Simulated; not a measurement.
# ZnO (zincite): optical spectrum from first principles

Aim: the dielectric function of ZnO (zincite), and the optical constants that follow from it.

Main program and level: unnamed code; DFT, PBE, plane-wave PAW, default files, scalar-relativistic, independent-particle optical response without local fields.

Experimental background.

“Band structure of ZnO from resonant x-ray emission spectroscopy” (2008, arxiv:0805.4641) quotes from earlier work for ZnO, wurtzite (bulk crystal): band gap (fundamental direct gap at Gamma, experimental literature value) 3.4 eV [Rounded literature value quoted in passing for comparison with theory; sample, method and …].

### Step 1. The structure

The structure is hexagonal, space group P6_3mc (No. 186). Conventional cell: a = 3.249 Å, b = 3.249 Å, c = 5.206 Å, α = 90.00°, β = 90.00°, γ = 120.00°. Zn has 4 O at 1.97 to 1.98 Å nearest. Nearest to O lie 4 Zn at 1.97 to 1.98 Å. Farther neighbours and most contacts between anions are not listed.

Coordinates:

```cif
data_structure
_symmetry_space_group_name_H-M 'P6_3mc'
_symmetry_Int_Tables_number 186
_cell_length_a 3.2493
_cell_length_b 3.2493
_cell_length_c 5.2057
_cell_angle_alpha 90.000
_cell_angle_beta 90.000
_cell_angle_gamma 120.000
_cell_volume 47.60
loop_
_atom_site_label
_atom_site_type_symbol
_atom_site_symmetry_multiplicity
_atom_site_Wyckoff_symbol
_atom_site_fract_x
_atom_site_fract_y
_atom_site_fract_z
_atom_site_occupancy
Zn1 Zn 2 b 0.66667 0.33333 0.00000 1
O1 O 2 b 0.33333 0.66667 0.87901 1
```

### Step 2. Ground state and bands

The self-consistent density comes first; it also tells whether there is a gap, which decides the occupations and the need for a Drude term.

This step: DFT, PBE, plane-wave PAW, default files, scalar-relativistic, ground state.

input.yaml reads:

```yaml
crystal:
  lattice:
    - [3.249308, 0.0, 0.0]
    - [-1.624654, 2.8139832727, 0.0]
    - [0.0, 0.0, 5.205709]
  atoms:
    - { symbol: Zn, position: [0.6666666667, 0.3333333333, 0.0] }
    - { symbol: Zn, position: [0.3333333333, 0.6666666667, 0.5] }
    - { symbol: O, position: [0.3333333333, 0.6666666667, 0.87901] }
    - { symbol: O, position: [0.6666666667, 0.3333333333, 0.37901] }
kpoints:
  mp_grid: { grid: [8, 8, 5] }
  band_path:
    path:
      - [[0.0, 0.0, 0.0], [0.5, 0.0, 0.0], [0.33333333, 0.33333333, 0.0], [0.0, 0.0, 0.0], [0.0, 0.0, 0.5], [0.5, 0.0, 0.5], [0.33333333, 0.33333333, 0.5], [0.0, 0.0, 0.5]]
      - [[0.5, 0.0, 0.5], [0.5, 0.0, 0.0]]
      - [[0.33333333, 0.33333333, 0.0], [0.33333333, 0.33333333, 0.5]]
    npoints: 6
scf:
  occupations: { method: fermi_dirac, width: 0.05 }
  n_extra_bands: 8
hamiltonian:
  xc: pbe
  pseudopotentials: { kind: paw }
output:
  forces: true
  stress: true
  populations: true
  write_bands: true
  write_density: true
  write_potential: true
  elf: true
  volumetric_format: npy
```

The run is started by

```sh
$ dft run input.yaml --threads 4 --pin off --max-ram 8192MiB --backend cpu --events-out ev --progress --plain --runs-dir out
```

Numbers of over 12 decimals in the logs are rounded to 6 here.

Output:

```text
scf.n_extra_bands = 8 over 18 filled bands (N_el = 36.0): the run solves 26 bands
Engine: dft, x86_64-unknown-linux-gnu
Pseudopotentials: kind: paw
Pseudopotential: Zn, paw, valence charge 12, recommended cutoff 420 eV (normal), Zn.paw
Pseudopotential: O, paw, valence charge 6, recommended cutoff 420 eV (normal), O.paw
Functional definition: PBE
  parameter kappa = 0.804
  parameter beta = 0.066725
  exchange = pbe_x(kappa = kappa, mu = beta*pi^2/3)
  correlation = pbe_c(beta = beta)
Crystal: 4 atoms, lattice volume = 47.598 Å³
Basis set: ecut = 420 eV, 941 PW (Γ), exchange–correlation on 48×48×72 points (8 copies of the dense FFT grid, shifted against one another)
Bands: 26, of which v1, the nominal top of the filled ones, is band 18 counted from 1 (17 counted from 0)
Symmetry: 12 space group operations
Space group: P63mc (ITA 186), of the structure as read, at distance tolerance 3.6e-5 Å
k-points: 30 of 320 (time reversal used)
Non-local potential: Zn, projectors of the file, l = 0: 2, l = 1: 2, l = 2: 3, l = 3: 1
Non-local potential: O, projectors of the file, l = 0: 2, l = 1: 2, l = 2: 1
PAW form: soft (Blöchl's): semilocal exchange-correlation on the pseudo side does not see the compensation charge
PAW one-centre angular grid: Zn, 590 points (default); XC on 64 Gauss nodes
PAW one-centre angular grid: O, 110 points (default); XC on 64 Gauss nodes
Initial density: superposition of atomic densities (neutral atoms: chi_scale 0, normalization atom), corrected by the library's trained network
Initial wavefunctions: pseudopotential atomic-orbital guess
Functional: x = pbe(κ = 0.804, μ = 0.219515), c = pbe(β = 0.066725)
SCF iter   1: F=—  HF=-7773.664883 eV  |F-HF|=—  |Δ(HF+E_count)|=         —  Δρ=6.64e-4  dr2=6.39e-5  ethr=1.77e-3  ⟨swp⟩=6.2  Hψ=3665  notcnv=0  defer=2
preconditioner: auto → Resta (q_TF=auto, 2.604 Å⁻¹)  ε∞=5.4  [insulator: Δε(μ)=0.806 eV  Ē_g=15.321 eV  σ=0.050 eV  W_gap=1.00  n_scr=22 (ndim 8)  ℏωp=32.3 eV  f_vac=0.035  D(μ)=0.00/eV (n_scr^D=0)  ε∞_Penn≈5.4]
SCF iter   2: F=—  HF=-7773.666006 eV  |F-HF|=—  |Δ(HF+E_count)|=   1.12e-3  Δρ=4.02e-4  dr2=2.56e-5  ethr=1.77e-7  ⟨swp⟩=2.9  Hψ=1787  notcnv=0  defer=21
SCF iter   3: F=—  HF=-7773.666088 eV  |F-HF|=—  |Δ(HF+E_count)|=   8.26e-5  Δρ=2.25e-4  dr2=1.05e-5  ethr=7.10e-8  ⟨swp⟩=2.0  Hψ=1168  notcnv=0  defer=21
SCF iter   4: F=—  HF=-7773.666129 eV  |F-HF|=—  |Δ(HF+E_count)|=   4.10e-5  Δρ=7.51e-5  dr2=1.91e-6  ethr=2.91e-8  ⟨swp⟩=2.0  Hψ=1225  notcnv=0  defer=21
SCF iter   5: F=—  HF=-7773.666130 eV  |F-HF|=—  |Δ(HF+E_count)|=   1.83e-7  Δρ=2.21e-5  dr2=1.82e-7  ethr=5.30e-9  ⟨swp⟩=2.2  Hψ=1215  notcnv=0  defer=21
SCF iter   6: F=-7773.666130 eV  HF=-7773.666130 eV  |F-HF|=8.25e-8  |Δ(HF+E_count)|=   1.58e-7  Δρ=1.04e-5  dr2=2.65e-8  ethr=2.78e-10  ⟨swp⟩=11.1  Hψ=5425  notcnv=0
SCF 1 converged in 6 iterations: F = -7773.666130 eV  dr2 = 2.65e-8
  greatest PAW one-centre occupation: 0.987 electrons in one spin orbital (limit 2), on the Zn atom at site 1 (counted from 0), in its partial waves of l = 2
NSCF: frozen V_eff on 57 k-points
SCF converged after 6 iterations
Free energy (F): -7773.666130 eV
Harris-Foulkes:  -7773.666130 eV  (|F-HF|=8.25e-8)
Internal energy: -7773.666126 eV  (E = F + TS)
E sigma→0 (E₀):  -7773.666128 eV
Entropy (-TS):   -0.000004 eV (-0.001 meV/atom)
Fermi energy:    7.660552 eV
--- Per-component energies (eV) ---
  E_band       = 65.625124
  E_kinetic    = 611.975419
  E_local      = -4003.451780  (includes V_loc(G=0)·N_el)
  E_nonlocal   = 1335.429909
  E_hartree    = 1645.555362
  E_xc         = -420.048686
  E_vxc        = -289.986757  (∫ρ·V_xc dr)
  E_paw        = -3980.535849  (= ΣΔE_a)
  E_vpaw       = -879.459707  (= ΣTr[D̂ρ^β])
  E_aug_tail   = 0.004244  (compensation charges beyond the density's cutoff)
  E_ewald      = -2962.594745
  E_smearing   = -0.000004  (= −TS)
  E_closure    = 0.000000  (closes the sum)
  Σ components = -7773.666130   (vs F -7773.666130, Δ=0.00e0)
--- Forces (eV/Å), atoms counted from 1 ---
  atom   1  Zn     0.00000000     0.00000000    -0.06989283
  atom   2  Zn     0.00000000    -0.00000000    -0.06989283
  atom   3  O     -0.00000000     0.00000000     0.06989447
  atom   4  O      0.00000000    -0.00000000     0.06989447
  max |Σ_I F_I| component: 3.28e-6 eV/Å
--- Stress (GPa, compression-positive) ---
        4.344859       0.000000      -0.000000
        0.000000       4.344859       0.000000
        0.000000      -0.000000       6.051111
  P = ⅓ Tr σ = 4.9136 GPa (49.136 kbar)
--- Band table (eV; the first three rows and the last of 30) ---
  k-point 0: bands = [... 14 lower, 6.4118, 7.1495, 7.2220, 7.2220, 8.0264, 12.4529, 15.4878, 20.0995, ... 4 higher]
  k-point 1: bands = [... 14 lower, 6.4907, 6.4907, 7.1461, 7.1461, 8.8641, 12.1202, 15.7889, 20.0909, ... 4 higher]
  k-point 2: bands = [... 14 lower, 6.6962, 6.6962, 6.9467, 6.9467, 10.0895, 11.2530, 16.6823, 18.1723, ... 4 higher]
  k-point 29: bands = [... 14 lower, 4.4221, 4.9905, 5.8291, 6.0236, 14.3138, 14.6605, 15.4610, 15.9028, ... 4 higher]
--- Löwdin populations: 4 sites ---
  site symbol       q [e]
     0     Zn     10.5733
     1     Zn     10.5733
     2      O      7.2544
     3      O      7.2544
  spilling = 0.009577 (of n_electrons = 36.000000)
```

Wall time 1.1 s (4 threads of Intel Xeon 6975P-C (Granite Rapids), shared host); peak memory 0.43 GiB.

In the SCF lines HF is the Harris–Foulkes energy and dr2 the Hartree energy of the density residual, in eV; the loop may stop once dr2 is under the threshold and the program's other checks hold. Hψ counts applications of the Hamiltonian.

This step gave:

* free energy: -7773.6661 eV
* Fermi energy: 7.661 eV
* gap by band count: 0.8044 eV
* electrons: 36
* symmetry operations: 12
* pressure: 4.914 GPa
* volume: 47.60 Å³
* gap on the path: 0.8044 eV
* least direct gap on the path: 0.8044 eV

There is a gap, 0.80 eV on the path, so no carriers' term is needed. The cell is left with a pressure of 4.9 GPa and forces up to 0.07 eV/Å, as it stands unrelaxed at this level.

The electronic bands at the labelled points (eV, zero at the Fermi level; v1 is the highest filled band, c1 the lowest empty one):

```csv
point,v4,v3,v2,v1,c1,c2,c3,c4
Γ,-1.25,-0.51,-0.44,-0.44,0.37,4.79,7.83,12.44
halfway,-2.15,-1.95,-0.94,-0.83,2.83,6.60,7.75,9.20
M,-3.26,-2.71,-1.72,-1.26,5.35,6.44,7.20,8.06
halfway,-3.61,-2.82,-1.96,-1.63,6.03,7.02,7.24,8.09
K,-3.96,-2.35,-2.35,-2.14,7.26,7.26,7.27,7.71
halfway,-2.73,-2.15,-1.08,-1.05,3.40,6.99,7.90,8.98
Γ,-1.25,-0.51,-0.44,-0.44,0.37,4.79,7.83,12.44
halfway,-1.13,-1.13,-0.56,-0.56,1.50,4.28,8.30,11.94
A,-0.84,-0.84,-0.84,-0.84,3.03,3.03,9.69,9.69
halfway,-1.74,-1.74,-1.37,-1.37,4.35,4.35,9.03,9.03
L,-1.94,-1.94,-1.79,-1.79,5.30,5.30,7.99,7.99
halfway,-2.56,-2.56,-1.70,-1.70,6.07,6.07,8.03,8.03
H,-3.11,-3.11,-1.66,-1.66,7.58,7.58,7.60,7.60
halfway,-1.83,-1.83,-1.64,-1.64,4.75,4.75,8.92,8.92
A,-0.84,-0.84,-0.84,-0.84,3.03,3.03,9.69,9.69
jump to L,-1.94,-1.94,-1.79,-1.79,5.30,5.30,7.99,7.99
halfway,-2.67,-2.47,-1.56,-1.46,5.07,6.08,7.57,8.14
M,-3.26,-2.71,-1.72,-1.26,5.35,6.44,7.20,8.06
jump to K,-3.96,-2.35,-2.35,-2.14,7.26,7.26,7.27,7.71
halfway,-3.83,-2.43,-2.00,-2.00,7.36,7.36,7.39,7.68
H,-3.11,-3.11,-1.66,-1.66,7.58,7.58,7.60,7.60
```

Valence density in the ac plane at fractional y = 0.333, with atoms of Zn and O within 0.2 Å of it. It is the smooth field of the valence electrons, not physical close to the nuclei.

Ten steps, logarithmic in the rise over the least value, from '_' (0 e/Å³) to '@' (40 e/Å³):
```
................--++##@@%%##==::..
................::--++****++--::..
..................::--------::....
__..........____......::::....____
____......____________....________
__________________________________
__________________________________
__________________________________
__________________________________
__________________________________
__________________________________
____......________..........______
__..........__......::::::::....__
................::::--====--::....
................::==++++++==--::..
..__________..::--==++****++==::..
..__________..::--==++****++==::..
____________....--==++**++++==::..
______________..::--==++====--::..
________________..::------::::..__
________________....::::::....____
__________________............____
________________....::::::....____
________________..::--------::..__
______________..::--++****++--::..
______________..--++##@@%%##==::..
____________....--**%%@@@@##++::..
```
Atoms in or near the plane, at fractional coordinates: Zn at (0.67, 0.00), O at (0.67, 0.38).

ELF in the ac plane at fractional y = 0.333, with atoms of Zn and O within 0.2 Å of it. It is the smooth field of the valence electrons, not physical close to the nuclei.

Ten even steps from '_' (0.00) to '@' (0.83):
```
::--++++++--......____________....
::==******==::....__________......
--++**##**++::........____........
--++******++--......::::::::......
--++****++==--........::::......::
::====++==--::....................
..::------::....________________..
..............____________________
__..........______________________
..............____..........______
..................::--==----::....
....::::::....::--++**####**++--..
....::::......--**%%%%@@@@%%##++::
............::==%%@@@@@@@@@@@@##--
::..........--**@@@@@@%%%%@@@@%%++
::..........==##@@@@##==++%%@@@@**
--........::==%%@@@@**--==##@@@@##
--........::==%%@@@@%%****%%@@@@##
--..____..::==##@@@@@@@@@@@@@@%%**
::..______..--++##@@@@@@@@@@%%##==
..__________..--==++**####**++==::
..__________......::::::::::::....
..__________......................
..________..........______........
..............::..__________......
....::::::........____________....
..::--==--::......____________....
```
Atoms in or near the plane, at fractional coordinates: Zn at (0.67, 0.00), O at (0.67, 0.38).

(Part 1 of 2 ends here.)

[Logs are printed without paths, hosts, clocks, repeated set-up lines and the standing remarks that a program may print on its own settings, such as how far it seeks lower states.]

[Hosts, paths, dates, database ids (printed as entryN), source tags and the programs' standing remarks are cut or masked in the printed files.]
